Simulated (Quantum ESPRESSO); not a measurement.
# SrHfO3: band edges, effective masses and transport, part 3 of 6

How do electrons and holes move in SrHfO3? Find the band edges, their curvature and the transport coefficients against doping.

Quantum ESPRESSO 7.5; DFT PBEsol, scalar-relativistic, plane waves, GBRV ultrasoft pseudopotentials.

So far, gap on the ground-state mesh (eV): step 2 (a first look on a coarse mesh) 3.68; step 3 (relaxing the structure) 3.75. The relaxed cell has a = 4.095, c = 4.118 Å (conventional setting).

**4. Ground state**

The self-consistent density of the unstrained cell, on which its band runs build.

Input file scf.in:

```
 &control
    calculation='scf',
    prefix='x',
    outdir='./tmp',
    pseudo_dir='./pseudo',
    tprnfor=.true.,
    tstress=.true.,
 /
 &system
    ibrav=0,
    nat=5,
    ntyp=3,
    ecutwfc=45.0,
    ecutrho=270.0,
    occupations='fixed',
    nbnd=22,
 /
 &electrons
    conv_thr=1.0d-12,
    mixing_beta=0.7,
    electron_maxstep=100,
 /
ATOMIC_SPECIES
 Sr     87.6200  Sr.upf
 Hf    178.4900  Hf.upf
 O      15.9990  O.upf
CELL_PARAMETERS angstrom
     4.095339992    0.000000000    0.000000000
     0.000000000    4.095339992    0.000000000
     0.000000000    0.000000000    4.117699578
ATOMIC_POSITIONS crystal
 Sr     0.500000000   0.500000000   0.527994514
 Hf     0.000000000   0.000000000   0.995553245
 O      0.500000000   0.000000000   0.967497038
 O      0.000000000   0.500000000   0.967497038
 O      0.000000000   0.000000000   0.485459165
K_POINTS automatic
 6 6 6 0 0 0
```

Run with:

```sh
OMP_NUM_THREADS=1 mpirun -n 4 pw.x -nk 4 -in scf.in > scf.out
```

Output:

```text
[banner, memory and clock lines left out]
Program PWSCF v.7.5

     Message from routine setup:
     using ibrav=0 with symmetry is DISCOURAGED, use correct ibrav instead

     G-vector sticks info

     bravais-lattice index     =            0
     lattice parameter (alat)  =       7.7391  a.u.
     unit-cell volume          =     466.0486 (a.u.)^3
     number of atoms/cell      =            5
     number of atomic types    =            3
     number of electrons       =        40.00
     number of Kohn-Sham states=           22
     kinetic-energy cutoff     =      45.0000  Ry
     charge density cutoff     =     270.0000  Ry
     scf convergence threshold =      1.0E-12
     mixing beta               =       0.7000
     number of iterations used =            8  plain     mixing
     Exchange-correlation= SLA  PW   PSX  PSC
                           (   1   4  10   8   0   0   0)

     celldm(1)=   7.739071  celldm(2)=   0.000000  celldm(3)=   0.000000
     celldm(4)=   0.000000  celldm(5)=   0.000000  celldm(6)=   0.000000

     crystal axes: (cart. coord. in units of alat)
               a(1) = (   1.000000   0.000000   0.000000 )
               a(2) = (   0.000000   1.000000   0.000000 )
               a(3) = (   0.000000   0.000000   1.005460 )

     reciprocal axes: (cart. coord. in units 2 pi/alat)
               b(1) = (  1.000000  0.000000  0.000000 )
               b(2) = (  0.000000  1.000000  0.000000 )
               b(3) = (  0.000000  0.000000  0.994570 )

     PseudoPot. # 1 for Sr read from file:
     ./pseudo/Sr.upf
     Pseudo is Ultrasoft + core correction, Zval = 10.0
     Using radial grid of  883 points,  6 beta functions with:
                l(1) =   0
                l(2) =   0
                l(3) =   1
                l(4) =   1
                l(5) =   2
                l(6) =   2
     Q(r) pseudized with  6 coefficients,  rinner =    1.400   1.400   1.400
                                                       1.400   1.400

     PseudoPot. # 2 for Hf read from file:
     ./pseudo/Hf.upf
     Pseudo is Ultrasoft + core correction, Zval = 12.0
     Using radial grid of  921 points,  8 beta functions with:
                l(1) =   0
                l(2) =   0
                l(3) =   0
                l(4) =   1
                l(5) =   1
                l(6) =   2
                l(7) =   2
                l(8) =   3
     Q(r) pseudized with  6 coefficients,  rinner =    1.200   1.200   1.200
                                                       1.200   1.200   1.200
                                                       1.200

     PseudoPot. # 3 for O  read from file:
     ./pseudo/O.upf
     Pseudo is Ultrasoft + core correction, Zval =  6.0
     Using radial grid of  737 points,  5 beta functions with:
                l(1) =   0
                l(2) =   0
                l(3) =   1
                l(4) =   1
                l(5) =   2
     Q(r) pseudized with  8 coefficients,  rinner =    0.900   0.900   0.900
                                                       0.900   0.900

     atomic species   valence    mass     pseudopotential
     Sr               10.00    87.62000     Sr( 1.00)
     Hf               12.00   178.49000     Hf( 1.00)
     O                 6.00    15.99900     O ( 1.00)

      8 Sym. Ops. (no inversion) found

   Cartesian axes

     site n.     atom                  positions (alat units)
         1        Sr     tau(   1) = (   0.5000000   0.5000000   0.5308772  )
         2        Hf     tau(   2) = (   0.0000000   0.0000000   1.0009887  )
         3        O      tau(   3) = (   0.5000000   0.0000000   0.9727793  )
         4        O      tau(   4) = (   0.0000000   0.5000000   0.9727793  )
         5        O      tau(   5) = (   0.0000000   0.0000000   0.4881097  )

     number of k points=    40
                       cart. coord. in units 2pi/alat
        k(    1) = (   0.0000000   0.0000000   0.0000000), wk =   0.0092593
        k(    2) = (   0.0000000   0.0000000   0.1657616), wk =   0.0185185
        k(    3) = (   0.0000000   0.0000000   0.3315233), wk =   0.0185185
        k(    4) = (   0.0000000   0.0000000  -0.4972849), wk =   0.0092593
        k(    5) = (   0.0000000   0.1666667   0.0000000), wk =   0.0370370
        k(    6) = (   0.0000000   0.1666667   0.1657616), wk =   0.0740741
        k(    7) = (   0.0000000   0.1666667   0.3315233), wk =   0.0740741
        k(    8) = (   0.0000000   0.1666667  -0.4972849), wk =   0.0370370
        k(    9) = (   0.0000000   0.3333333   0.0000000), wk =   0.0370370
        k(   10) = (   0.0000000   0.3333333   0.1657616), wk =   0.0740741
        k(   11) = (   0.0000000   0.3333333   0.3315233), wk =   0.0740741
        k(   12) = (   0.0000000   0.3333333  -0.4972849), wk =   0.0370370
        k(   13) = (   0.0000000  -0.5000000   0.0000000), wk =   0.0185185
        k(   14) = (   0.0000000  -0.5000000   0.1657616), wk =   0.0370370
        k(   15) = (   0.0000000  -0.5000000   0.3315233), wk =   0.0370370
        k(   16) = (   0.0000000  -0.5000000  -0.4972849), wk =   0.0185185
[...]
k(   33) = (   0.3333333  -0.5000000   0.0000000), wk =   0.0370370
        k(   34) = (   0.3333333  -0.5000000   0.1657616), wk =   0.0740741
        k(   35) = (   0.3333333  -0.5000000   0.3315233), wk =   0.0740741
        k(   36) = (   0.3333333  -0.5000000  -0.4972849), wk =   0.0370370
        k(   37) = (  -0.5000000  -0.5000000   0.0000000), wk =   0.0092593
        k(   38) = (  -0.5000000  -0.5000000   0.1657616), wk =   0.0185185
        k(   39) = (  -0.5000000  -0.5000000   0.3315233), wk =   0.0185185
        k(   40) = (  -0.5000000  -0.5000000  -0.4972849), wk =   0.0092593

     Dense  grid:    34921 G-vectors     FFT dimensions: (  45,  45,  45)

     Smooth grid:    19037 G-vectors     FFT dimensions: (  36,  36,  36)

     Check: negative core charge=   -0.000002

     Initial potential from superposition of free atoms

     starting charge      37.9692, renormalised to      40.0000

     negative rho (up, down):  1.801E-01 0.000E+00
     Starting wfcs are   38 randomized atomic wfcs

     per-process dynamical memory:    52.6 Mb

     Self-consistent Calculation

     iteration #  1     ecut=    45.00 Ry     beta= 0.70
     Davidson diagonalization with overlap
     ethr =  1.00E-02,  avg # of iterations =  2.0

     negative rho (up, down):  1.748E-01 0.000E+00

     total energy              =    -325.55816881 Ry
     estimated scf accuracy    <       1.30393474 Ry

     iteration #  2     ecut=    45.00 Ry     beta= 0.70
     Davidson diagonalization with overlap
[...]
iteration # 16     ecut=    45.00 Ry     beta= 0.70
     Davidson diagonalization with overlap
     ethr =  1.00E-13,  avg # of iterations =  1.6

     negative rho (up, down):  1.821E-01 0.000E+00

     End of self-consistent calculation

          k = 0.0000 0.0000 0.0000 (  2373 PWs)   bands (ev):

   -50.2072 -23.7098 -19.0871 -19.0871 -19.0786  -7.5845  -6.8742  -6.8349
    -5.7004  -5.7004  -5.6320   7.2406   7.2835   7.2835   8.2112   8.2560
     8.2560   8.9774   8.9774   9.0358  13.0625  13.2506

          k = 0.0000 0.0000 0.1658 (  2389 PWs)   bands (ev):

   -50.2071 -23.7076 -19.1171 -19.0858 -19.0858  -7.6077  -6.8678  -6.6809
    -5.6955  -5.6955  -5.5137   6.8796   7.2314   7.2314   7.9988   7.9988
     8.0333   8.2394   8.9317   8.9317  13.1761  13.8683

          k = 0.0000 0.0000 0.3315 (  2376 PWs)   bands (ev):

   -50.2068 -23.7033 -19.1918 -19.0830 -19.0830  -7.7264  -6.8551  -6.2229
    -5.6858  -5.6858  -5.3134   5.8415   7.1324   7.1324   7.3239   7.5599
     7.5599   7.7175   8.8745   8.8745  13.4427  15.1744

          k = 0.0000 0.0000-0.4973 (  2392 PWs)   bands (ev):

   -50.2067 -23.7012 -19.2285 -19.0817 -19.0817  -7.7942  -6.8487  -5.9449
    -5.6809  -5.6809  -5.2273   5.2190   7.0624   7.0905   7.0905   7.3631
     7.3631   7.5749   8.8534   8.8534  13.6057  15.9644

          k = 0.0000 0.1667 0.0000 (  2399 PWs)   bands (ev):

   -50.2071 -23.7074 -19.1282 -19.0857 -19.0771  -7.5795  -6.8303  -6.7667
    -5.6952  -5.6370  -5.5456   6.8677   7.2017   7.2397   7.9436   8.0008
     8.0996   8.2751   8.8914   8.9744  13.3156  13.7582

          k = 0.0000 0.1667 0.1658 (  2377 PWs)   bands (ev):

   -50.2069 -23.7051 -19.1275 -19.1154 -19.0843  -7.5447  -6.7847  -6.7081
    -5.6896  -5.5868  -5.4864   6.6059   7.0172   7.1799   7.4776   7.7923
     8.1075   8.2308   8.5460   8.8115  13.7476  14.0317

          k = 0.0000 0.1667 0.3315 (  2380 PWs)   bands (ev):

   -50.2067 -23.7004 -19.1915 -19.1249 -19.0816  -7.5885  -6.7752  -6.3549
    -5.6783  -5.5229  -5.3311   5.8108   6.3601   7.0632   7.0897   7.4087
     7.6119   8.2079   8.4605   8.7222  14.0466  15.0651

          k = 0.0000 0.1667-0.4973 (  2380 PWs)   bands (ev):

   -50.2065 -23.6981 -19.2284 -19.1239 -19.0802  -7.6353  -6.7626  -6.1657
    -5.6727  -5.4538  -5.2599   5.2113   6.0992   7.0099   7.0305   7.2315
     7.4735   8.2110   8.3822   8.6939  14.1952  15.7800

          k = 0.0000 0.3333 0.0000 (  2372 PWs)   bands (ev):

[...]
7.5496   7.8244   8.8010   8.8822  13.5942  14.8027

          k = 0.0000 0.3333 0.1658 (  2376 PWs)   bands (ev):

[...]
7.6037   8.2127   8.4877   8.6815  14.1663  14.8991

          k = 0.0000 0.3333 0.3315 (  2382 PWs)   bands (ev):

[...]
7.6667   7.9052   8.5373   8.9416  15.1897  15.4231

          k = 0.0000 0.3333-0.4973 (  2376 PWs)   bands (ev):

[...]
7.7264   7.8520   8.4924   9.0645  15.3283  15.9495

          k = 0.0000-0.5000 0.0000 (  2392 PWs)   bands (ev):

[...]
7.2882   7.6990   8.7713   8.8519  13.7651  15.3963

          k = 0.0000-0.5000 0.1658 (  2374 PWs)   bands (ev):

[...]
7.4703   8.2212   8.4052   8.6417  14.3236  15.5046

          k = 0.0000-0.5000 0.3315 (  2380 PWs)   bands (ev):

[...]
7.7170   7.8734   8.4792   9.0682  15.4141  15.8612

          k = 0.0000-0.5000-0.4973 (  2372 PWs)   bands (ev):

[...]
7.8366   7.8586   8.4277   9.2732  15.8743  15.9402

          k = 0.1667 0.1667 0.0000 (  2378 PWs)   bands (ev):

[...]
k = 0.1667 0.1667 0.1658 (  2370 PWs)   bands (ev):

[...]
k = 0.1667 0.1667 0.3315 (  2373 PWs)   bands (ev):

[...]
k = 0.1667 0.1667-0.4973 (  2374 PWs)   bands (ev):

[...]
k = 0.1667 0.3333 0.0000 (  2377 PWs)   bands (ev):

[...]
k = 0.1667 0.3333 0.1658 (  2376 PWs)   bands (ev):

[...]
k = 0.1667 0.3333 0.3315 (  2368 PWs)   bands (ev):

[...]
k = 0.1667 0.3333-0.4973 (  2370 PWs)   bands (ev):

[...]
k = 0.1667-0.5000 0.0000 (  2374 PWs)   bands (ev):

[...]
k = 0.1667-0.5000 0.1658 (  2382 PWs)   bands (ev):

[...]
k = 0.1667-0.5000 0.3315 (  2368 PWs)   bands (ev):

[...]
k = 0.1667-0.5000-0.4973 (  2372 PWs)   bands (ev):

[...]
k = 0.3333 0.3333 0.0000 (  2386 PWs)   bands (ev):

[...]
k = 0.3333 0.3333 0.1658 (  2372 PWs)   bands (ev):

[...]
k = 0.3333 0.3333 0.3315 (  2371 PWs)   bands (ev):

[...]
k = 0.3333 0.3333-0.4973 (  2380 PWs)   bands (ev):

[...]
k = 0.3333-0.5000 0.0000 (  2380 PWs)   bands (ev):

[...]
k = 0.3333-0.5000 0.1658 (  2376 PWs)   bands (ev):

[...]
k = 0.3333-0.5000 0.3315 (  2382 PWs)   bands (ev):

[...]
k = 0.3333-0.5000-0.4973 (  2372 PWs)   bands (ev):

[...]
6.1894   8.9857   9.0469   9.3059  15.5578  15.8154

          k =-0.5000-0.5000 0.0000 (  2400 PWs)   bands (ev):

   -50.2060 -23.6875 -19.2468 -19.2468 -19.0669  -7.0025  -6.6079  -6.6079
    -5.6732  -5.1295  -5.1295   4.9370   5.0872   5.3718   6.8601   6.8601
     7.9006   7.9006   8.4251   9.1911  15.8241  15.8242

          k =-0.5000-0.5000 0.1658 (  2364 PWs)   bands (ev):

   -50.2059 -23.6852 -19.2449 -19.2449 -19.1061  -6.7529  -6.5432  -6.5432
    -5.7283  -5.2194  -5.2194   4.9432   5.2566   5.3760   6.4581   6.4581
     7.5336   8.3987   8.3987   9.2074  15.8952  15.8957

          k =-0.5000-0.5000 0.3315 (  2376 PWs)   bands (ev):

   -50.2057 -23.6807 -19.2415 -19.2415 -19.1829  -6.3794  -6.3794  -6.2101
    -5.8356  -5.4330  -5.4330   4.9159   5.3842   5.6024   6.0062   6.0062
     6.0367   9.0484   9.0484   9.2403  15.7840  15.7840

          k =-0.5000-0.5000-0.4973 (  2344 PWs)   bands (ev):

   -50.2055 -23.6784 -19.2396 -19.2396 -19.2203  -6.2621  -6.2621  -5.9105
    -5.8878  -5.5750  -5.5750   4.7914   5.3884   5.4615   5.7796   5.8411
     5.8411   9.2570   9.3165   9.3165  15.5962  15.5971

     highest occupied, lowest unoccupied level (ev):     9.3165   13.0625

!    total energy              =    -326.09394463 Ry
     estimated scf accuracy    <          1.2E-13 Ry

     The total energy is the sum of the following terms:
     one-electron contribution =     -61.38303464 Ry
     hartree contribution      =      52.55912472 Ry
     xc contribution           =    -115.39764387 Ry
     ewald contribution        =    -201.87239083 Ry

     convergence has been achieved in  16 iterations

     negative rho (up, down):  1.821E-01 0.000E+00

     Forces acting on atoms (cartesian axes, Ry/au):

     atom    1 type  1   force =     0.00000000    0.00000000    0.00000246
     atom    2 type  2   force =     0.00000000    0.00000000   -0.00000168
     atom    3 type  3   force =     0.00000000    0.00000000    0.00000252
     atom    4 type  3   force =     0.00000000    0.00000000    0.00000252
     atom    5 type  3   force =     0.00000000    0.00000000   -0.00000583

     Total force =     0.000007     Total SCF correction =     0.000000

     Computing stress (Cartesian axis) and pressure

     negative rho (up, down):  1.821E-01 0.000E+00
          total   stress  (Ry/bohr**3)                   (kbar)     P=        0.16
   0.00000119   0.00000000   0.00000000            0.18        0.00        0.00
   0.00000000   0.00000119   0.00000000            0.00        0.18        0.00
   0.00000000   0.00000000   0.00000094            0.00        0.00        0.14

     XML data file, charge density, pseudopotentials, collected wavefunctions
```

Elapsed: 23 s, on 4 MPI ranks of Arm Neoverse V1, shared host; peak memory 0.15 GiB.

At this level the gap is 3.75 eV on the k-mesh of the self-consistent run, which can miss the band edges.

[end of part 3 of 6]

[Launcher and loader lines and one remark on files are left out of these logs.]

[Logs are printed without paths, hosts, clocks, repeated set-up lines and the standing remarks that a program may print on its own settings, such as how far it seeks lower states.]

[Hosts, paths, dates, database ids (printed as entryN), source tags and the programs' standing remarks are cut or masked in the printed files.]
